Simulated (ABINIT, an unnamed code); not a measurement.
# A GW run on HgS (P3_221) in ABINIT, with inputs changed

A base run on HgS (P3_221), then changed inputs.

Program: ABINIT 10.8.3. Level of theory: PBE and many-body steps on it, plane waves. Results are calculated unless marked as measured.

## (1) Set-up

The structure is trigonal, space group P3_221 (No. 154). The conventional cell has a = 4.431 Å, b = 4.431 Å, c = 9.746 Å, α = 90.00°, β = 90.00°, γ = 120.00°. Nearest to Hg lie 2 S at 2.39 Å. Nearest to S lie 2 Hg at 2.39 Å. Farther neighbours and most contacts between anions are not listed.

Structure file:

```cif
data_structure
_symmetry_space_group_name_H-M 'P 1'
_symmetry_Int_Tables_number 1
_cell_length_a 4.4307
_cell_length_b 4.4307
_cell_length_c 9.7456
_cell_angle_alpha 90.000
_cell_angle_beta 90.000
_cell_angle_gamma 120.000
_cell_volume 165.69
loop_
_atom_site_label
_atom_site_type_symbol
_atom_site_fract_x
_atom_site_fract_y
_atom_site_fract_z
_atom_site_occupancy
Hg1 Hg 0.24155 0.00000 0.66667 1
Hg2 Hg 0.75845 0.75845 0.00000 1
Hg3 Hg 0.00000 0.24155 0.33333 1
S4 S 0.54349 0.00000 0.16667 1
S5 S 0.45651 0.45651 0.50000 1
S6 S 0.00000 0.54349 0.83333 1
```

The cell and positions are those that the Materials Project relaxed with its own functionals (PBE, PBE+U or r2SCAN), kept fixed. Spin-orbit coupling is left out unless a step names it.

## (2) Screening, 3×3×2 mesh, 157 bands, screening to 114.3 eV

This step: ABINIT 10.8.3; RPA screening on PBE, plane waves, norm-conserving pseudopotentials.

The RPA dielectric matrix is built and inverted for each q.

run.abi reads:

```
acell 3*1.0 Angstrom
rprim 
  4.430708136521 0.000000000020 0.000000000000
  -2.215354068278 3.837105802972 0.000000000000
  0.000000000000 0.000000000000 9.745591000000
ntypat 2
znucl 80 16
natom 6
typat 1 1 1 2 2 2
xred 
  0.241550000000 -0.000000000000 0.666666666667
  0.758450000000 0.758450000000 -0.000000000000
  0.000000000000 0.241550000000 0.333333333333
  0.543488000000 -0.000000000000 0.166666666667
  0.456512000000 0.456512000000 0.500000000000
  0.000000000000 0.543488000000 0.833333333333
pp_dirpath "pseudos"
pseudos "Hg.upf, S.upf"
ecut 29
ngkpt 3 3 2
nshiftk 1
shiftk 0 0 0
kptopt 1
chksymbreak 0
istwfk *1
occopt 1
irdwfk 1
optdriver 3
nband 157
ecuteps 4.2
inclvkb 2
awtr 1
symchi 1
indata_prefix "in"
outdata_prefix "out"
tmpdata_prefix "tmp"
```

Command:

```console
OMP_NUM_THREADS=1 mpirun -n 8 abinit run.abi > log
```

Log:

```text
.Version 10.8.3 of ABINIT. v10.8.2 released Aug 2026.

 Symmetries : space group P3_2 2 1 (#154); Bravais hP (primitive hexag.)
[... echo of the input left out ...]
== DATASET  1 ==================================================================
-   mpi_nproc: 8, omp_nthreads: 1 (-1 if OMP is not activated)

--- !DatasetInfo
iteration_state: {dtset: 1, }
dimensions: {natom: 6, nkpt: 6, mband: 157, nsppol: 1, nspinor: 1, nspden: 1, mpw: 8400, }
cutoff_energies: {ecut:  29.0, pawecutdg:  -1.0, }
electrons: {nelect:   7.80000000E+01, charge:   0.00000000E+00, occopt:   1.00000000E+00, tsmear:   1.00000000E-02, }

 SCREENING: Calculation of the susceptibility and dielectric matrices

 Based on a program developped by R.W. Godby, V. Olevano, G. Onida, and L. Reining.
 Incorporated in ABINIT by V. Olevano, G.-M. Rignanese, and M. Torrent.
.Using double precision arithmetic ; gwpc =  8

[... cell and pseudopotentials left out ...]
--------------------------------------------------------------------------------

 ==== K-mesh for the wavefunctions ====
 Number of points in the irreducible wedge :     6
[... list of points left out ...]
 Together with  6 symmetry operations and time-reversal symmetry
 yields    18 points in the full Brillouin Zone.

 ==== Q-mesh for the screening function ====
 Number of points in the irreducible wedge :     6
[... list of points left out ...]
 Together with  6 symmetry operations and time-reversal symmetry
 yields    18 points in the full Brillouin Zone.

 setmesh: FFT mesh size selected  =    30x   30x   72
          total number of points  =        64800

 vcoul_init : cutoff-mode = AUXILIARY_FUNCTION
 q-points for optical limit:   1
     1)      0.000010    0.000020    0.000030

- screening: taking advantage of time-reversal symmetry
- Maximum band index for partially occupied states nbvw = 39
- Remaining bands to be divided among processors   nbcw = 118
- Number of bands treated by each node ~14

 Number of electrons calculated from density =   78.0000; Expected =   78.0000
 average of density, n =  0.069761
 r_s =    1.5070
 omega_plasma =   25.4778 [eV]

 calculating chi0 at frequencies [eV] :
  1    0.000000E+00    0.000000E+00
  2    0.000000E+00    2.547781E+01

--------------------------------------------------------------------------------
  q-point number  1        q = ( 0.000000, 0.000000, 0.000000) [r.l.u.]
--------------------------------------------------------------------------------
[... chi0 elements left out ...]
 For q-point:  0.000010 0.000020 0.000030
  dielectric constant =   6.3295
  dielectric constant without local fields =   7.7796

  Average fulfillment of the sum rule on Im[epsilon] for q-point    1 :     56.80  [%]
[... wings left out ...]
  q-point number  2        q = ( 0.333333, 0.000000, 0.000000) [r.l.u.]
--------------------------------------------------------------------------------
[... chi0 elements left out ...]
  Average fulfillment of the sum rule on Im[epsilon] for q-point    2 :     58.77  [%]

 [... 4 further q-points ...]
```

The job ended after 2.6 min (8 MPI ranks of Intel Xeon Platinum 8223CL at 3.00GHz (Skylake/Cascade Lake), shared host; peak memory 4.3 GiB).

Numbers from this step:

| Quantity | Value |
| --- | --- |
| ε∞ with local fields, on this mesh, along the program's q direction | 6.330 |
| the same without local fields | 7.780 |
| plasma frequency | 25.48 eV |
| plane waves in the screening matrix | 461 |

Local fields lower ε∞ by 19 %. On a Γ-centred mesh this coarse the value itself is usually too large, while a short band sum pulls it down.

## (3) Base

The self-energy is evaluated for the states that the input lists, and the levels follow from it, in one-shot runs by the linearised quasiparticle equation.

This step: G0W0 on PBE, plane waves, norm-conserving pseudopotentials.

run.abi: that of step 2 with these lines changed.

```diff
@@ -27,8 +27,17 @@
 irdwfk 1
-optdriver 3
+optdriver 4
 nband 157
+gwcalctyp 0
+ecutsigx 29
+symsigma 1
+nkptgw 2
+kptgw 
+  0.0000000000 0.0000000000 0.5000000000
+  0.0000000000 0.0000000000 0.0000000000
+bdgw 
+  38 41
+  38 42
 ecuteps 4.2
-inclvkb 2
-awtr 1
-symchi 1
+irdscr 1
+ppmodel 1
 indata_prefix "in"
```

Log:

```text
.Version 10.8.3 of ABINIT. v10.8.2 released Aug 2026.

 Symmetries : space group P3_2 2 1 (#154); Bravais hP (primitive hexag.)
[... echo of the input left out ...]
== DATASET  1 ==================================================================
-   mpi_nproc: 8, omp_nthreads: 1 (-1 if OMP is not activated)

--- !DatasetInfo
iteration_state: {dtset: 1, }
dimensions: {natom: 6, nkpt: 6, mband: 157, nsppol: 1, nspinor: 1, nspden: 1, mpw: 8400, }
cutoff_energies: {ecut:  29.0, pawecutdg:  -1.0, }
electrons: {nelect:   7.80000000E+01, charge:   0.00000000E+00, occopt:   1.00000000E+00, tsmear:   1.00000000E-02, }

 SIGMA: Calculation of the GW corrections

 Based on a program developped by R.W. Godby, V. Olevano, G. Onida, and L. Reining.
 Incorporated in ABINIT by V. Olevano, G.-M. Rignanese, and M. Torrent.
.Using double precision arithmetic ; gwpc =  8

[... cell and pseudopotentials left out ...]
--------------------------------------------------------------------------------

 ==== K-mesh for the wavefunctions ====
 Number of points in the irreducible wedge :     6
[... list of points left out ...]
 Together with  6 symmetry operations and time-reversal symmetry
 yields    18 points in the full Brillouin Zone.

 ==== Q-mesh for screening function ====
 Number of points in the irreducible wedge :     6
[... list of points left out ...]
 Together with  6 symmetry operations and time-reversal symmetry
 yields    18 points in the full Brillouin Zone.

 vcoul_init : cutoff-mode = AUXILIARY_FUNCTION
 q-points for optical limit:   1
     1)      0.000010    0.000020    0.000030
 setmesh: FFT mesh size selected  =    36x   36x   90
          total number of points  =       116640

 Number of electrons calculated from density =   78.0000; Expected =   78.0000
 average of density, n =  0.069761
 r_s =    1.5070
 omega_plasma =   25.4778 [eV]

 === KS Band Gaps ===
  >>>> For spin  1
   Minimum direct gap =   1.6939 [eV], located at k-point      :   0.0000  0.0000  0.0000
   Fundamental gap    =   1.6820 [eV], Top of valence bands at :   0.0000  0.0000  0.5000
                                       Bottom of conduction at :   0.0000  0.0000  0.0000
 SIGMA fundamental parameters:
 PLASMON POLE MODEL  1
 number of plane-waves for SigmaX                 8355
 number of plane-waves for SigmaC and W            461
 number of plane-waves for wavefunctions          8355
 number of bands                                   157
 number of independent spin polarizations            1
 number of spinorial components                      1
 number of k-points in IBZ                           6
 number of q-points in IBZ                           6
 number of symmetry operations                       6
 number of k-points in BZ                           18
 number of q-points in BZ                           18
 number of frequencies for dSigma/dE                 9
 frequency step for dSigma/dE [eV]                0.25
 number of omega for Sigma on real axis              0
 max omega for Sigma on real axis  [eV]           0.00
 zcut for avoiding poles [eV]                     0.10

 EPSILON^-1 parameters (SCR file):
 dimension of the eps^-1 matrix on file            461
 dimension of the eps^-1 matrix used               461
 number of plane-waves for wavefunctions          8355
 number of bands                                   157
 number of q-points in IBZ                           6
 number of frequencies                               2
 number of real frequencies                          1
 number of imag frequencies                          1

 matrix elements of self-energy operator (all in [eV])

 Perturbative Calculation

--- !SelfEnergy_ee
iteration_state: {dtset: 1, }
kpoint     : [   0.000,    0.000,    0.500, ]
spin       : 1
KS_gap     :    2.460
QP_gap     :    3.574
Delta_QP_KS:    1.114
data: !SigmaeeData |
     Band     E0 <VxcDFT>   SigX SigC(E0)      Z dSigC/dE  Sig(E)    E-E0       E
       38   3.629 -14.222 -17.148   2.623   0.781  -0.280 -14.459  -0.237   3.393
       39   3.629 -14.222 -17.148   2.623   0.781  -0.280 -14.459  -0.237   3.393
       40   6.089 -13.891 -10.136  -2.661   0.803  -0.246 -13.013   0.878   6.967
       41   6.089 -13.891 -10.136  -2.661   0.803  -0.246 -13.013   0.878   6.967

--- !SelfEnergy_ee
iteration_state: {dtset: 1, }
kpoint     : [   0.000,    0.000,    0.000, ]
spin       : 1
KS_gap     :    1.694
QP_gap     :    2.746
Delta_QP_KS:    1.052
data: !SigmaeeData |
     Band     E0 <VxcDFT>   SigX SigC(E0)      Z dSigC/dE  Sig(E)    E-E0       E
       38   3.618 -14.136 -17.051   2.615   0.781  -0.281 -14.370  -0.234   3.384
       39   3.618 -14.136 -17.051   2.615   0.781  -0.281 -14.370  -0.234   3.384
       40   5.311 -14.417 -11.225  -2.174   0.804  -0.244 -13.599   0.818   6.130
       41   7.068 -11.664  -7.638  -3.113   0.813  -0.229 -10.921   0.743   7.810
       42   7.068 -11.664  -7.638  -3.113   0.813  -0.229 -10.921   0.743   7.810

== END DATASET(S) ==============================================================
================================================================================

 -outvars: echo values of variables after computation  --------
           etotal      0.0000000000E+00
            nband         157
             nkpt           6
          spgroup         154
 [... the other variables as echoed above ...]

 Calculation completed.
```

Run time: 19 s. Hardware: 8 MPI ranks; peak memory 2.6 GiB.

This step gave:

```yaml
g0w0_gap_on_the_points_computed: 2.737 eV
starting_gap_on_the_mesh: 1.682 eV
k_of_the_valence_top: 0, 0, 0.5
k_of_the_conduction_bottom: 0, 0, 0
z_at_the_valence_top: 0.781
z_at_the_conduction_bottom: 0.804
least_direct_g0w0_gap_on_the_computed_points: 2.746 eV
```

The gap on the mesh goes from 1.68 eV to 2.74 eV, a correction of +1.06 eV.

[end of part 1 of 2]

[Paths, hosts, dates, memory and timing lines, banners, echoed tables and standing remarks are left out of the program output.]

[Logs are printed without paths, hosts, clocks, repeated set-up lines and the standing remarks that a program may print on its own settings, such as how far it seeks lower states.]

[Runs of the session that timed out or met a known fault of the program may be left out.]

[Hosts, paths, dates, database ids (printed as entryN), source tags and the programs' standing remarks are cut or masked in the printed files.]

[G0W0 gaps are taken among the corrected bands and points alone; a level outside them can change the order at an edge.]

[Where the unnamed code stands beside ABINIT at settings called matched, ABINIT's density can come from a denser mesh and the files from another edition; pairs whose starting gaps differed by over 0.03 eV were left out, so agreement reads better than it is.]
